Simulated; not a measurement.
# vanadium_Ca (−1) in a 48-atom cell of CaC2 (C2/m), part 2 of 2

One charge state (−1) of a substitutional impurity in CaC2 (C2/m), run in a cell of 48 host atoms with 1 Ca taken out and 1 V put in.

Plane-wave PAW DFT, LDA; relaxation and single points of a defect supercell at fixed charge in a uniform background.

So far: Starting point; Relaxation, LDA.

## Step 3: Single point on the relaxed structure

Level of this step: plane-wave PAW DFT, LDA; single point of a charged defect supercell on the structure relaxed with LDA.

This run also reports how far each state near the gap is spread, and the spin density at the nuclei.

Input file qm1_M2.point/input.yaml:

```yaml
crystal:
  checkpoint: "../qm1_M2.relax_smeared.run"
  host: checkpoint
total_charge: -1
basis:
  ecutwfc: 420
  xc_grid: 2
hamiltonian:
  xc: lda
kpoints:
  mp_grid: { grid: [1, 1, 1] }
magnetization:
  spin_polarized: true
  initial_magnetization: 2
  spin_locking: { lock_magnetization: hard }
scf:
  occupations: { method: fermi_dirac, width: 0.01 }
  max_iter: 80
output:
  forces: true
  eigenvalues: true
  charged_corrections:
    epsilon: [[4.32, 0.0, -0.05], [0.0, 3.7, 0.0], [-0.05, 0.0, 4.23]]
    static_epsilon: [[8.89, 0.0, 0.78], [0.0, 9.15, 0.0], [0.78, 0.0, 9.66]]
    defect_position: [0.626687, 0.527475, 0.400788]
  eigenstates: { localisation: true }
  populations: true
  efg: {}
  band_densities: [{ bands: [v1, v1] }, { bands: [c1, c1] }]
  write_density: true
  write_potential: true
  volumetric_format: npy
checkpoint:
  write: "../qm1_M2.point.run"
  compress: false
  write_wavefunctions: false
  write_every: 100000
```

On the command line:

```sh
$ dft run input.yaml --threads 4 --pin off --max-ram 7536MiB --backend cpu --events-out ev --progress --plain --runs-dir out
```

Numbers of over 12 decimals in the logs are rounded to 6 here.

The program printed:

```text
[...]
crystal.checkpoint: the structure is that of <dir>, a `relax` run, at its step 13: its result, under lda at a charge of -1 e; 48 atoms read, 1 with a starting moment; no density is read with it (checkpoint.read); crystal.structure_sha256 for this input is
[...]
Crystal: 48 atoms, lattice volume = 720.296 Å³
Basis set: ecut = 420 eV, 14103 PW (Γ), exchange–correlation on 162×128×162 points (8 copies of the dense FFT grid, shifted against one another)
Bands: 195, of which v1, the nominal top of the filled ones, is band 146 counted from 1 (145 counted from 0)
Symmetry: 1 space group operations
[...]
k-points: 1
[...]
Starting moments: Σ|m| = 2 μB on 1 of 48 sites
[...]
SCF iter   1: F=—  HF=-37230.904731 eV  |F-HF|=—  |Δ(HF+E_count)|=         —  Δρ=5.12e-2 (↑5.12e-2 ↓4.30e-2)  dr2=6.57e1  dr2_m=9.83e-1  M=2.000 μB ∫|m|=2.124 μB  β_m=0.30  ethr=3.10e-3  ⟨swp⟩=6.0  Hψ=1594  notcnv=0  defer=52
[...]
spin=Collinear: Resta preconditioning applied to the charge; magnetization (m = ρ↑ − ρ↓) channel mixes plain (no charge-response kernel on spin).
SCF iter   2: F=—  HF=-37218.519572 eV  |F-HF|=—  |Δ(HF+E_count)|=    1.24e1  Δρ=2.90e-2 (↑2.90e-2 ↓2.89e-2)  dr2=2.06e1  dr2_m=1.65e-1  M=2.000 μB ∫|m|=2.113 μB  β_m=0.46  ethr=3.10e-3  ⟨swp⟩=3.5  Hψ=771  notcnv=0  defer=86
[...]
SCF iter  15: F=-37211.932703 eV  HF=-37211.932703 eV  |F-HF|=6.87e-9  |Δ(HF+E_count)|=  4.22e-10  Δρ=4.98e-7 (↑4.98e-7 ↓3.19e-7)  dr2=8.06e-9  dr2_m=1.26e-10  M=2.000 μB ∫|m|=2.335 μB  ethr=5.30e-12  ⟨swp⟩=21.0  Hψ=3477  notcnv=0
SCF 1 converged in 15 iterations: F = -37211.932703 eV  dr2 = 8.06e-9
[...]
SCF converged after 15 iterations
Stability checked in part: among states of this total moment the steps that led to this state did not find it unstable. No probe was made; neither looks for a lower state of another moment (fixed_total_moment; see scf.lower_state_search)
Magnetization: 2.0000 μB (147.0000 up, 145.0000 down)
Absolute magnetization: 2.3420 μB (∫|ρ↑−ρ↓|, with the PAW one-centre terms)
[...]
Per-site moments (μB) at R_I (Å): [(-0.000531871, 1.034488), (0.00165291, 1.051248), (0.00901786, 1.048855), [... 45 left out ...]
Free energy (F): -37211.932703 eV
[...]
Internal energy: -37211.932703 eV  (E = F + TS)
E sigma→0 (E₀):  -37211.932703 eV
Fermi energy:    6.896162 (↑ 7.059253, ↓ 6.896162) eV
[...]
--- Forces (eV/Å), atoms counted from 1 ---
  atom   1  Ca     0.00015920    -0.00009631     0.00021443
  atom   2  Ca     0.00080399     0.00063127     0.00154208
  [... 3 atoms left out ...]
  atom   6  V      0.00334393     0.00161321    -0.00366782
  [... 12 atoms left out ...]
  atom  19  C     -0.00233924    -0.00300556     0.00026193
  [... 2 atoms left out ...]
  atom  22  C     -0.00015122     0.00011880     0.00158005
  atom  23  C     -0.00079625     0.00078689     0.00052530
  [... 3 atoms left out ...]
  atom  27  C      0.00030961     0.00006838     0.00068963
  [... 6 atoms left out ...]
  atom  34  C     -0.00057581     0.00164425     0.00567990
  [... 3 atoms left out ...]
  atom  38  C     -0.00010318    -0.00210923     0.00273258
  [... 5 atoms left out ...]
  atom  44  C     -0.00010278    -0.00025963    -0.00237606
  atom  45  C     -0.00044924    -0.00024655     0.00065021
  [... 2 atoms left out ...]
  atom  48  C      0.00024025    -0.00030804    -0.00543971
  max |Σ_I F_I| component: 6.34e-5 eV/Å
--- PAW observables at the nuclei: V_zz in 10²¹ V/m², potentials from the cell's mean, atoms counted from 1 ---
  [... 10 lines on atoms farther from the defect left out ...]
  atom   6  V  V_zz =    +3.116885   η = 0.8003   by run symmetry: allowed
            electrostatic potential = -2687.525946 V   contact ρ = 65590.961592 e/Å³   contact ρ_s (e/Å³): all electrons -0.987008, valence +1.160683
  [... 24 lines on atoms farther from the defect left out ...]
  atom  19  C  V_zz =    -5.613362   η = 0.1263   by run symmetry: allowed
[...]
atom  22  C  V_zz =    -6.105289   η = 0.0804   by run symmetry: allowed
[...]
atom  23  C  V_zz =    -5.613132   η = 0.1264   by run symmetry: allowed
[...]
atom  27  C  V_zz =    -6.538372   η = 0.1664   by run symmetry: allowed
[...]
atom  34  C  V_zz =    -6.325579   η = 0.0210   by run symmetry: allowed
[...]
atom  38  C  V_zz =    -6.325071   η = 0.0210   by run symmetry: allowed
[...]
atom  44  C  V_zz =    -6.449272   η = 0.1285   by run symmetry: allowed
[...]
atom  45  C  V_zz =    -5.841820   η = 0.0478   by run symmetry: allowed
[...]
atom  48  C  V_zz =    -6.450057   η = 0.1283   by run symmetry: allowed
[...]
F Makov-Payne    = n/a  (the rows are of the electrons' constant alone; dft place-levels tells what screens the charge)
[...]
--- Band table (eV) ---
[...]
--- Löwdin populations: 48 sites ---
  site symbol       q [e]    m [muB]
     0     Ca      8.3719    -0.0001
     1     Ca      8.3581     0.0005
  [... 3 atoms left out ...]
     5      V     12.1761     1.4868
  [... 12 atoms left out ...]
    18      C      4.4569    -0.0411
  [... 2 atoms left out ...]
    21      C      4.7030     0.0156
    22      C      4.4571    -0.0411
  [... 3 atoms left out ...]
    26      C      4.6327    -0.0026
  [... 6 atoms left out ...]
    33      C      4.7114     0.0065
  [... 3 atoms left out ...]
    37      C      4.7114     0.0065
  [... 5 atoms left out ...]
    43      C      4.6623     0.0051
    44      C      4.4947    -0.0286
  [... 2 atoms left out ...]
    47      C      4.6623     0.0051
  spilling = 0.014350 (of n_electrons = 292.000000)
--- Band densities, each state counted as filled ---
  window                                       electrons  max residual (eV)  cut levels
  bands: [v1, v1]                    1.000000 + 1.000000             5.9e-5           0
  bands: [c1, c1]                    1.000000 + 1.000000             3.3e-5           0
```

Elapsed: 14 s, on 4 threads of Intel Xeon Platinum 8488C (Sapphire Rapids), shared host; peak memory 1.3 GiB.

From eigenstates.tsv, first k-point; energies on the run's zero. The participation number counts the atoms that a state is spread over, of 48; bands count from 0.

```
spin  band  energy (eV)  occupation  participation  largest share on  share
down   139        4.460        1.00           22.4               C42   0.08
down   140        4.501        1.00           18.5               C39   0.13
down   141        4.519        1.00           12.7               C48   0.13
down   142        4.614        1.00           19.0               C44   0.11
down   143        4.683        1.00           11.9               C25   0.14
down   144        6.680        1.00           10.3                V6   0.27
down   145        7.112        0.00            9.3                V6   0.29
down   146        7.178        0.00            9.0                V6   0.28
down   147        7.635        0.00           23.9               C43   0.08
down   148        7.681        0.00           19.6               C42   0.10
down   149        7.972        0.00           32.8               C28   0.05
  up   141        4.485        1.00           13.4               C48   0.12
  up   142        4.594        1.00           19.7               C48   0.10
  up   143        4.639        1.00           13.2               C25   0.13
  up   144        6.337        1.00            5.7                V6   0.40
  up   145        6.474        1.00            3.8                V6   0.50
  up   146        6.503        1.00            3.5                V6   0.52
  up   147        7.615        0.00           23.0               C43   0.08
  up   148        7.675        0.00           19.5               C42   0.10
  up   149        7.848        0.00           22.5                V6   0.09
  up   150        7.914        0.00           36.9               Ca5   0.05
  up   151        7.987        0.00           30.6                V6   0.07
```

Under LDA at the zone centre alone, the highest filled state is spin down, spread over 10 of 48 atoms, and the lowest empty one, 0.43 eV above it, is spin down, spread over 9 of 48 atoms.

Löwdin populations of the atoms near the centre, and their excess over far atoms of the same element, which can also hold differences between inequivalent host sites (the log counts sites from 0):

```
atom  distance from the centre (Å)  electrons  excess
  V6                          0.27     12.176       -
 C19                          1.97      4.457  -0.244
 C23                          1.98      4.457  -0.243
 C45                          2.26      4.495  -0.206
 C44                          2.41      4.662  -0.038
 C48                          2.42      4.662  -0.038
 C22                          2.51      4.703   0.002
 C27                          2.56      4.633  -0.068
```

The largest moments in the atoms' spheres: V6 1.00, C40 0.05, C25 0.03, C29 0.03, C19 -0.01, C23 -0.01 μB.

Isotropic hyperfine couplings from the contact spin densities (Fermi contact term with core polarisation, no dipolar part), the largest:

```
atom  isotope  distance from the centre (Å)  contact spin density (e/Å³)  A (MHz)
  V6      51V                          0.27                       -0.987    -86.1
 C45      13C                          2.26                       -0.230    -19.2
 C19      13C                          1.97                       -0.215    -17.9
 C23      13C                          1.98                       -0.215    -17.9
 C38      13C                          2.75                       0.0432      3.6
 C34      13C                          2.75                       0.0432      3.6
 C21      13C                          4.77                       0.0320      2.7
 C27      13C                          2.56                       0.0257      2.1
 C35      13C                          5.03                       0.0231      1.9
Ca14     43Ca                          4.20                       0.0823     -1.8
```

Spin density in the ac plane at fractional y = 0.527, through the centre, with atoms of Ca and V and C within 0.45 Å of it.

Values in units of 1e-1 e/Å³, 13 rows by 16 columns, each cell a mean:
```
 0.0  0.0  0.0  0.0  0.0  0.0  0.0  0.0  0.0  0.0  0.0  0.0  0.0  0.0  0.0  0.0
 0.0  0.0  0.0  0.0  0.0  0.0  0.0  0.0  0.0  0.0  0.0  0.0  0.0  0.0  0.0  0.0
 0.0  0.0  0.0  0.0  0.0  0.0  0.0  0.0  0.0  0.0  0.0  0.0  0.0  0.0  0.0  0.0
 0.0  0.0  0.0  0.0  0.0  0.0  0.0  0.0  0.0  0.0  0.0  0.0  0.0  0.0  0.0  0.0
 0.0  0.0  0.0  0.0  0.0  0.0  0.0  0.0  0.0  0.0  0.0  0.0  0.0  0.1  0.0  0.0
 0.0  0.0  0.0  0.0  0.0  0.0  0.0  0.0  0.0  0.0  0.0  0.2  0.3  0.2  0.1  0.0
 0.0  0.0  0.0  0.0  0.0  0.0  0.0  0.0  0.0  0.0  0.9  2.7  1.0  0.3  0.0  0.0
 0.0  0.0  0.0  0.0  0.0  0.0  0.0  0.0  0.1  1.5  9.0  4.0  0.5  0.0  0.1  0.1
 0.0  0.0  0.0  0.0  0.0  0.0  0.0  0.1  1.5  6.5  3.5 -0.1 -0.1  0.3  0.3  0.1
 0.0  0.0  0.0  0.0  0.0  0.0  0.1  0.3  0.9  1.2  0.1 -0.1  0.3  0.4  0.0  0.0
 0.0  0.0  0.0  0.0  0.0  0.0  0.1  0.1  0.2  0.1  0.0  0.5  0.2  0.0  0.0  0.0
 0.0  0.0  0.0  0.0  0.0  0.0  0.0  0.0  0.0  0.0  0.2  0.1  0.0  0.0  0.0  0.0
 0.0  0.0  0.0  0.0  0.0  0.0  0.0  0.0  0.0  0.1  0.1  0.0  0.0  0.0  0.0  0.0
```
Columns run along a (12.0 Å), rows up along c (12.0 Å). Atoms in or near the plane, at fractional coordinates: Ca at (0.10, 0.88), V at (0.64, 0.39), C at (0.02, 0.04), C at (0.54, 0.53), C at (0.28, 0.73), C at (0.77, 0.24), C at (0.22, 0.78), C at (0.72, 0.30).

Valence density in the ac plane at fractional y = 0.527, through the centre, with atoms of Ca and V and C within 0.45 Å of it. It is the smooth field of the valence electrons, not physical close to the nuclei.

Ten steps, logarithmic in the rise over the least value, from '0' (0 e/Å³) to '9' (13 e/Å³), each cell a mean:
```
4312466531001100000000011110012455
2135776411122111000000111100013443
1367764223333221100011110000122221
2566532345544321000111100000011000
3443124555554321001110000000000001
2211235566554311122100000000000011
0001345555543123432000000000000000
0012334455422456531001110000000000
0011223332125676311122210000111000
0001122211256753123443210011110000
0000111001455421245543101121100000
0000000012332113566531123431100000
0000001111100134554212477531111100
0000011110001234432137997423222110
0001111000001232211489984444332210
0011110000001111014799745555443210
1111000000000000135765455665543100
2110000000000001223323456665532112
3100000000000011111123455555322344
1011111000000111101123344443235664
1223321000001100000112333221367642
3444310000000000000011221113566421
5553200111000000000000000124542124
6532123431000000000000000122211245
```
Columns run along a (12.0 Å), rows up along c (12.0 Å). Atoms in or near the plane, at fractional coordinates: Ca at (0.10, 0.88), V at (0.64, 0.39), C at (0.02, 0.04), C at (0.54, 0.53), C at (0.28, 0.73), C at (0.77, 0.24), C at (0.22, 0.78), C at (0.72, 0.30).

Electrostatic potential energy in the ac plane at fractional y = 0.527, through the centre, with atoms of Ca and V and C within 0.45 Å of it. With pseudopotentials it is smooth inside the atoms' cores, unlike the true potential.

Ten even steps from '0' (-45 eV) to '9' (11 eV), each cell a mean:
```
6898632478999999999999999999999732
9974102689999999999999999999998778
9730026898788999999999999999999999
7411479862378899999999999999999999
6557897301434799999999999999999998
8889982012005999888899999999999998
9999864520169986568999999999999999
9999888524898632478999999999999999
9999998789985103689999999999999999
9999999999751137898778999999999999
9999999998644589973269999989999999
9999999988778898511599986678999999
9999999998899996236998543479999999
9999999999999987789964443689999999
9999999999999999998534436765799999
9999999999999999986344465104778999
9999999999999999974346730023258999
8899999999999999876788401200289987
7899999999999999999997554004898655
8999999999999999999998874479974235
9998999999999999999999988998631258
8657999999999999999999999986323689
2038999888999999999999999876567896
0389986678999999999999999887889961
```
Columns run along a (12.0 Å; values clipped at the 3rd and 97th percentile), rows up along c (12.0 Å). Atoms in or near the plane, at fractional coordinates: Ca at (0.10, 0.88), V at (0.64, 0.39), C at (0.02, 0.04), C at (0.54, 0.53), C at (0.28, 0.73), C at (0.77, 0.24), C at (0.22, 0.78), C at (0.72, 0.30).

## Step 4: What came out

```
charge                                                                 : −1
total moment                                                           : 2.00 μB, locked in the input
energy over the lowest state of this charge, uncorrected               : 1.38 eV
energy gained in the first finished relaxation of this state as set up : 6.62 eV, from the randomly displaced start
largest displacement from the ideal sites                              : 0.63 Å
neighbours of V6                                                       : C 1.99, C 2.01, C 2.01, C 2.42, C 2.42, C 2.63, C 2.63 Å
move of V6 off its site                                                : 0.27 Å
highest filled state at the first k-point                              : spin down, spread over 10 of 48 atoms
lowest empty state at the first k-point                                : 0.43 eV above it, spin down, spread over 9 of 48 atoms
largest contact hyperfine coupling                                     : -86 MHz (51V, V6)
```

**Reading.** At charge −1 the cell relaxes by 6.62 eV from its start (a figure that depends in part on that start) in its first finished relaxation; after the last one (LDA) atoms stand up to 0.63 Å from the ideal sites; at the first k-point the highest filled state is spread over 10 of 48 atoms and the lowest empty one lies 0.43 eV above it. Another run of this charge, with another spin or start, lies 1.38 eV lower under LDA at the zone centre alone, so this is not the ground state. The energy fell by 6.622 eV from the randomly displaced start; against the sites as typed, C19 ends farthest off, by 0.63 Å, once the mean shift is taken out. Limits: sampling at the zone centre alone can move energies of charged and open-shell states by tenths of an eV or more in cells of this size; the images are only 7.4 Å apart; LDA makes the gap too small and tends to spread out bound carriers.

[Logs are printed without paths, hosts, clocks, repeated set-up lines and the standing remarks that a program may print on its own settings, such as how far it seeks lower states.]

[Hosts, paths, dates, database ids (printed as entryN), source tags and the programs' standing remarks are cut or masked in the printed files.]

[A defect's name tells the site on which it was built; relaxed atoms can leave that site.]

[For some hosts the program warned that the k-mesh of the response run may be too coarse for force constants and the static dielectric constant; such warnings are not shown here.]
